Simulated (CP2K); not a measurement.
# Inner-shell spectrum of furan, part 2 of 2

Wanted: line positions and strengths at the C K edge of furan. Measured (soft X-ray transmission XANES with attosecond high-harmonic source, reported in Non-Adiabatic Electronic and Vibrational Ring-Opening Dynamics resolved with Attosecond Core-Level Spectroscopy, arxiv:2209.04330, 2022): first C 1s → π* (here C1 (bonded to 2 C and H)) at 285.6 eV and second C 1s → π* (here C3 (bonded to C, O and H)) at 286.5 eV.

CP2K 2026.2; core excitations of furan by linear-response TDDFT with core-valence separation.

So far. Step 2 (Geometry): The optimisation converged. Bond lengths (Å): C1–C2 1.435, C1–C5 1.366, C2–C3 1.366, C3–O4 1.377, O4–C5 1.376, C–H 1.083 to 1.084.

### 4. GW2X correction, C K edge

Level of this step: core excitations by linear-response TDDFT with core-valence separation, all-electron GAPW, PBEh(45%), GW2X correction of the core level (CP2K).

Changed: GW2X switched on. The orbitals of the earlier run with this functional and basis are copied in, so most of the SCF is skipped.

The input, run.inp:

```
&GLOBAL
  PROJECT mol
  RUN_TYPE ENERGY
  PRINT_LEVEL LOW
  PREFERRED_DIAG_LIBRARY SCALAPACK
&END GLOBAL
&FORCE_EVAL
  &DFT
    BASIS_SET_FILE_NAME EMSL_BASIS_SETS
    POTENTIAL_FILE_NAME POTENTIAL
    AUTO_BASIS RI_XAS MEDIUM
    CHARGE 0
    &MGRID
      CUTOFF 300
      REL_CUTOFF 50
      NGRIDS 5
    &END MGRID
    &QS
      METHOD GAPW
    &END QS
    &POISSON
      PERIODIC NONE
      PSOLVER WAVELET
    &END POISSON
    &SCF
      SCF_GUESS RESTART
      EPS_SCF 1.0E-07
      MAX_SCF 60
    &END SCF
    &XC
      &XC_FUNCTIONAL
        &HYB_GGA_XC_PBEH
          _BETA 0.45
        &END HYB_GGA_XC_PBEH
      &END XC_FUNCTIONAL
      &HF
        FRACTION 0.45
        &MEMORY
          MAX_MEMORY 3600
        &END MEMORY
      &END HF
    &END XC
    &XAS_TDP
      &DONOR_STATES
        DEFINE_EXCITED BY_INDEX
        ATOM_LIST 1 3
        STATE_TYPES 1s 1s
        N_SEARCH 5
        LOCALIZE
      &END DONOR_STATES
      TAMM_DANCOFF T
      N_EXCITED 30
      GRID C 150 200
      &KERNEL
        RI_REGION 3
        &XC_FUNCTIONAL
          &HYB_GGA_XC_PBEH
            _BETA 0.45
          &END HYB_GGA_XC_PBEH
        &END XC_FUNCTIONAL
        &EXACT_EXCHANGE
          FRACTION 0.45
        &END EXACT_EXCHANGE
      &END KERNEL
      &GW2X
      &END GW2X
    &END XAS_TDP
    &LOCALIZE
    &END LOCALIZE
  &END DFT
  &SUBSYS
    &CELL
      ABC 13 13 13
      PERIODIC NONE
    &END CELL
    &TOPOLOGY
      &CENTER_COORDINATES
      &END CENTER_COORDINATES
    &END TOPOLOGY
    &COORD
      C     0.387210    0.947625   -0.115703
      C    -0.936440    0.396603   -0.166499
      C    -0.804735   -0.941404    0.072209
      O     0.518720   -1.267001    0.269054
      C     1.228647   -0.095018    0.148754
      H     0.672998    1.983501   -0.259139
      H    -1.862842    0.927641   -0.355498
      H    -1.503783   -1.766702    0.131172
      H     2.300224   -0.185246    0.275650
    &END COORD
    &KIND C
      BASIS_SET aug-cc-pVDZ
      POTENTIAL ALL
    &END KIND
    &KIND O
      BASIS_SET aug-cc-pVDZ
      POTENTIAL ALL
    &END KIND
    &KIND H
      BASIS_SET aug-cc-pVDZ
      POTENTIAL ALL
    &END KIND
  &END SUBSYS
&END FORCE_EVAL
```

On the command line:

```sh
> OMP_NUM_THREADS=2 cp2k.psmp -i run.inp -o run.out
```

Numbers of over 12 decimals in the logs are rounded to 6 here.

The program printed:

```text
 [... SCF ...]
 Total energy:                                              -229.800652
 [...]
  # Start of calculations for donor state of type 1s for atom   1 of kind C
    The following localized MO(s) have been associated with the donor state(s)
    based on the overlap with the components of a minimal STO basis:
                                             Spin   MO index     overlap(sum)
                                                1          5          0.98206
    The next best overlap for spin 1 is 0.00000 for MO with index    1
    Mulliken population analysis retricted to the associated MO(s) yields:
                                                  Spin  MO index     charge
                                                     1         5      0.981
    - GW2X correction for donor MO with spin  1 and MO index    5:
                             iteration                convergence (eV)
                                     1                       11.257886
                                     2                        1.834211
                                     3                        0.020347
                                     4                        0.000002
      Final GW2X shift for this donor MO (eV):   5.990834
    Calculations done:
    First singlet XAS excitation energy (eV):                288.044372
    Ionization potentials for XPS (GW2X):                    292.024272
  # Start of calculations for donor state of type 1s for atom   3 of kind C
    The following localized MO(s) have been associated with the donor state(s)
    based on the overlap with the components of a minimal STO basis:
                                             Spin   MO index     overlap(sum)
                                                1          2          0.98748
    The next best overlap for spin 1 is 0.00000 for MO with index    1
    Mulliken population analysis retricted to the associated MO(s) yields:
                                                  Spin  MO index     charge
                                                     1         2      0.987
    - GW2X correction for donor MO with spin  1 and MO index    2:
                             iteration                convergence (eV)
                                     1                       11.087164
                                     2                        2.138091
                                     3                        0.030258
                                     4                        0.000005
      Final GW2X shift for this donor MO (eV):   5.841853
    Calculations done:
    First singlet XAS excitation energy (eV):                288.570679
    Ionization potentials for XPS (GW2X):                    293.236597
  !===========================================================================!
  !     End of TDDFPT driven X-rays absorption spectroscopy calculations      !
  !===========================================================================!
 ENERGY| Total FORCE_EVAL ( QS ) energy [hartree]           -228.640487
```

Elapsed: 22 s, on 2 threads of Arm Neoverse V1, shared host; peak memory 1.6 GiB.

The closing ENERGY line (-228.640 Ha) differs from the SCF total energy (-229.801 Ha); it is printed after the GW2X step and isn't used here.

Against PBEh(45%) in aug-cc-pVDZ, the leading lines move by +5.99 eV (C1, to 288.04) and +5.84 eV (C3, to 288.57).

| atom | GW2X shift (eV) | core ionisation energy (eV) | leading line (eV) | term value (eV) |
| --- | --- | --- | --- | --- |
| C1 | 5.99 | 292.02 | 288.04 | 3.98 |
| C3 | 5.84 | 293.24 | 288.57 | 4.67 |

### 5. Another functional, C K edge

Changed: functional from PBEh(45%) to BHandHLYP.

The input, run.inp:

```
&GLOBAL
  PROJECT mol
  RUN_TYPE ENERGY
  PRINT_LEVEL LOW
  PREFERRED_DIAG_LIBRARY SCALAPACK
&END GLOBAL
&FORCE_EVAL
  &DFT
    BASIS_SET_FILE_NAME EMSL_BASIS_SETS
    POTENTIAL_FILE_NAME POTENTIAL
    AUTO_BASIS RI_XAS MEDIUM
    CHARGE 0
    &MGRID
      CUTOFF 300
      REL_CUTOFF 50
      NGRIDS 5
    &END MGRID
    &QS
      METHOD GAPW
    &END QS
    &POISSON
      PERIODIC NONE
      PSOLVER WAVELET
    &END POISSON
    &SCF
      SCF_GUESS ATOMIC
      EPS_SCF 1.0E-07
      MAX_SCF 60
    &END SCF
    &XC
      &XC_FUNCTIONAL
        &HYB_GGA_XC_BHANDHLYP
        &END HYB_GGA_XC_BHANDHLYP
      &END XC_FUNCTIONAL
      &HF
        FRACTION 0.5
        &MEMORY
          MAX_MEMORY 3600
        &END MEMORY
      &END HF
    &END XC
    &XAS_TDP
      &DONOR_STATES
        DEFINE_EXCITED BY_INDEX
        ATOM_LIST 1 3
        STATE_TYPES 1s 1s
        N_SEARCH 5
        LOCALIZE
      &END DONOR_STATES
      TAMM_DANCOFF T
      N_EXCITED 30
      GRID C 150 200
      &KERNEL
        RI_REGION 3
        &XC_FUNCTIONAL
          &HYB_GGA_XC_BHANDHLYP
          &END HYB_GGA_XC_BHANDHLYP
        &END XC_FUNCTIONAL
        &EXACT_EXCHANGE
          FRACTION 0.5
        &END EXACT_EXCHANGE
      &END KERNEL
    &END XAS_TDP
    &LOCALIZE
    &END LOCALIZE
  &END DFT
  &SUBSYS
    &CELL
      ABC 13 13 13
      PERIODIC NONE
    &END CELL
    &TOPOLOGY
      &CENTER_COORDINATES
      &END CENTER_COORDINATES
    &END TOPOLOGY
    &COORD
      C     0.387210    0.947625   -0.115703
      C    -0.936440    0.396603   -0.166499
      C    -0.804735   -0.941404    0.072209
      O     0.518720   -1.267001    0.269054
      C     1.228647   -0.095018    0.148754
      H     0.672998    1.983501   -0.259139
      H    -1.862842    0.927641   -0.355498
      H    -1.503783   -1.766702    0.131172
      H     2.300224   -0.185246    0.275650
    &END COORD
    &KIND C
      BASIS_SET aug-cc-pVDZ
      POTENTIAL ALL
    &END KIND
    &KIND O
      BASIS_SET aug-cc-pVDZ
      POTENTIAL ALL
    &END KIND
    &KIND H
      BASIS_SET aug-cc-pVDZ
      POTENTIAL ALL
    &END KIND
  &END SUBSYS
&END FORCE_EVAL
```

The program printed:

```text
 [... SCF ...]
 Total energy:                                              -229.912405
 [...]
  # Start of calculations for donor state of type 1s for atom   1 of kind C
    The following localized MO(s) have been associated with the donor state(s)
    based on the overlap with the components of a minimal STO basis:
                                             Spin   MO index     overlap(sum)
                                                1          5          0.98155
[...]
Mulliken population analysis retricted to the associated MO(s) yields:
                                                  Spin  MO index     charge
                                                     1         2      0.986
    Calculations done:
    First singlet XAS excitation energy (eV):                284.832202
  !===========================================================================!
  !     End of TDDFPT driven X-rays absorption spectroscopy calculations      !
  !===========================================================================!
 ENERGY| Total FORCE_EVAL ( QS ) energy [hartree]           -229.912405
```

Run time: 60 s. Hardware: 2 threads; peak memory 1.6 GiB.

Against PBEh(45%) in aug-cc-pVDZ, the leading lines move by +2.08 eV (C1, to 284.13) and +2.10 eV (C3, to 284.83); the strength of C1's goes from 0.0463 to 0.0511.

### 6. Another basis, C K edge

Changed: basis from aug-cc-pVDZ to 6-311G**.

The input, run.inp:

```
&GLOBAL
  PROJECT mol
  RUN_TYPE ENERGY
  PRINT_LEVEL LOW
  PREFERRED_DIAG_LIBRARY SCALAPACK
&END GLOBAL
&FORCE_EVAL
  &DFT
    BASIS_SET_FILE_NAME EMSL_BASIS_SETS
    POTENTIAL_FILE_NAME POTENTIAL
    AUTO_BASIS RI_XAS MEDIUM
    CHARGE 0
    &MGRID
      CUTOFF 300
      REL_CUTOFF 50
      NGRIDS 5
    &END MGRID
    &QS
      METHOD GAPW
    &END QS
    &POISSON
      PERIODIC NONE
      PSOLVER WAVELET
    &END POISSON
    &SCF
      SCF_GUESS ATOMIC
      EPS_SCF 1.0E-07
      MAX_SCF 60
    &END SCF
    &XC
      &XC_FUNCTIONAL
        &HYB_GGA_XC_PBEH
          _BETA 0.45
        &END HYB_GGA_XC_PBEH
      &END XC_FUNCTIONAL
      &HF
        FRACTION 0.45
        &MEMORY
          MAX_MEMORY 3600
        &END MEMORY
      &END HF
    &END XC
    &XAS_TDP
      &DONOR_STATES
        DEFINE_EXCITED BY_INDEX
        ATOM_LIST 1 3
        STATE_TYPES 1s 1s
        N_SEARCH 5
        LOCALIZE
      &END DONOR_STATES
      TAMM_DANCOFF T
      N_EXCITED 30
      GRID C 150 200
      &KERNEL
        RI_REGION 3
        &XC_FUNCTIONAL
          &HYB_GGA_XC_PBEH
            _BETA 0.45
          &END HYB_GGA_XC_PBEH
        &END XC_FUNCTIONAL
        &EXACT_EXCHANGE
          FRACTION 0.45
        &END EXACT_EXCHANGE
      &END KERNEL
    &END XAS_TDP
    &LOCALIZE
    &END LOCALIZE
  &END DFT
  &SUBSYS
    &CELL
      ABC 13 13 13
      PERIODIC NONE
    &END CELL
    &TOPOLOGY
      &CENTER_COORDINATES
      &END CENTER_COORDINATES
    &END TOPOLOGY
    &COORD
      C     0.387210    0.947625   -0.115703
      C    -0.936440    0.396603   -0.166499
      C    -0.804735   -0.941404    0.072209
      O     0.518720   -1.267001    0.269054
      C     1.228647   -0.095018    0.148754
      H     0.672998    1.983501   -0.259139
      H    -1.862842    0.927641   -0.355498
      H    -1.503783   -1.766702    0.131172
      H     2.300224   -0.185246    0.275650
    &END COORD
    &KIND C
      BASIS_SET 6-311G**
      POTENTIAL ALL
    &END KIND
    &KIND O
      BASIS_SET 6-311G**
      POTENTIAL ALL
    &END KIND
    &KIND H
      BASIS_SET 6-311G**
      POTENTIAL ALL
    &END KIND
  &END SUBSYS
&END FORCE_EVAL
```

The program printed:

```text
 [... SCF ...]
 Total energy:                                              -229.823407
 [...]
  # Start of calculations for donor state of type 1s for atom   1 of kind C
    The following localized MO(s) have been associated with the donor state(s)
    based on the overlap with the components of a minimal STO basis:
                                             Spin   MO index     overlap(sum)
                                                1          5          0.99925
[...]
Mulliken population analysis retricted to the associated MO(s) yields:
                                                  Spin  MO index     charge
                                                     1         2      1.001
    Calculations done:
    First singlet XAS excitation energy (eV):                282.471427
  !===========================================================================!
  !     End of TDDFPT driven X-rays absorption spectroscopy calculations      !
  !===========================================================================!
 ENERGY| Total FORCE_EVAL ( QS ) energy [hartree]           -229.823407
```

It took 41 s on 2 threads; peak memory 1.3 GiB; 65 s of CPU time.

Against PBEh(45%) in aug-cc-pVDZ, the leading lines move by -0.23 eV (C1, to 281.82) and -0.26 eV (C3, to 282.47); the strength of C1's goes from 0.0463 to 0.0483. The next line of C1 over the strength cut lies 2.38 eV higher, against 2.16.

| atom | energy (eV) | states | strength, one atom |
| --- | --- | --- | --- |
| C1 (bonded to 2 C and H), 2 alike | 281.82 | 1 | 0.0483 |
|  | 284.20 | 1 | 0.0081 |
|  | 284.68 | 1 | 0.0215 |
|  | 286.64 | 1 | 0.0040 |
| C3 (bonded to C, O and H), 2 alike | 282.47 | 1 | 0.0551 |
|  | 285.99 | 1 | 0.0325 |
|  | 286.55 | 1 | 0.0020 |
|  | 286.66 | 1 | 0.0303 |

### 7. The C K edge level by level

| level | exact exchange (%) | C1 (eV) | C3 (eV) |
| --- | --- | --- | --- |
| PBEh(45%) | 45 | 282.05 | 282.73 |
| BHandHLYP | 50 | 284.13 | 284.83 |
| PBEh(45%) + GW2X | 45 | 288.04 | 288.57 |

Leading lines.

### 8. Against the measurement, C K edge

Computed minus measured (eV); the lines are matched by atom and order, which is our assignment:

| level | first C 1s → π* (here C1 (bonded to 2 C and H)), 285.6 eV | second C 1s → π* (here C3 (bonded to C, O and H)), 286.5 eV |
| --- | --- | --- |
| PBEh(45%) | -3.55 | -3.77 |
| BHandHLYP | -1.47 | -1.67 |
| PBEh(45%) + GW2X | +2.44 | +2.07 |
| PBEh(45%), 6-311G** | -3.78 | -4.03 |

### 9. Results

```json
{
 "C 1s ionisation energy, PBEh(45%) + GW2X": "C1 292.02 and C3 293.24 eV",
 "C K edge, leading lines, PBEh(45%) + GW2X": "C1 288.04 eV and C3 288.57 eV"
}
```

What this shows: Against the measurement, BHandHLYP comes nearest (1.57 eV off in the mean); the measured separation of 0.90 eV is given as 0.68, 0.70 and 0.53 eV by the levels in order. One molecule doesn't rank the functionals. At the C K edge the leading line of C1 moves from 282.1 eV (PBEh(45%)) to 284.1 eV (BHandHLYP); with GW2X it lies at 288.0 eV (PBEh(45%)). At PBEh(45%) + GW2X the leading lines run from C1 (bonded to 2 C and H) to C3 (bonded to C, O and H) over 0.53 eV. Lines are vertical, at one geometry, with no vibrational structure. GW2X ionisation energies and lines can be off by 1 to 2 eV either way, and a good line position may hide errors that cancel. These values hold no scalar relativity, about 0.1 eV for C 1s. Rydberg lines, and the discretised continuum above threshold, depend on the basis and the box.

[Banner, clock and machine lines of the logs are left out without a mark of their own.]

[Logs are printed without paths, hosts, clocks, repeated set-up lines and the standing remarks that a program may print on its own settings, such as how far it seeks lower states.]

[Hosts, paths, dates, database ids (printed as entryN), source tags and the programs' standing remarks are cut or masked in the printed files.]
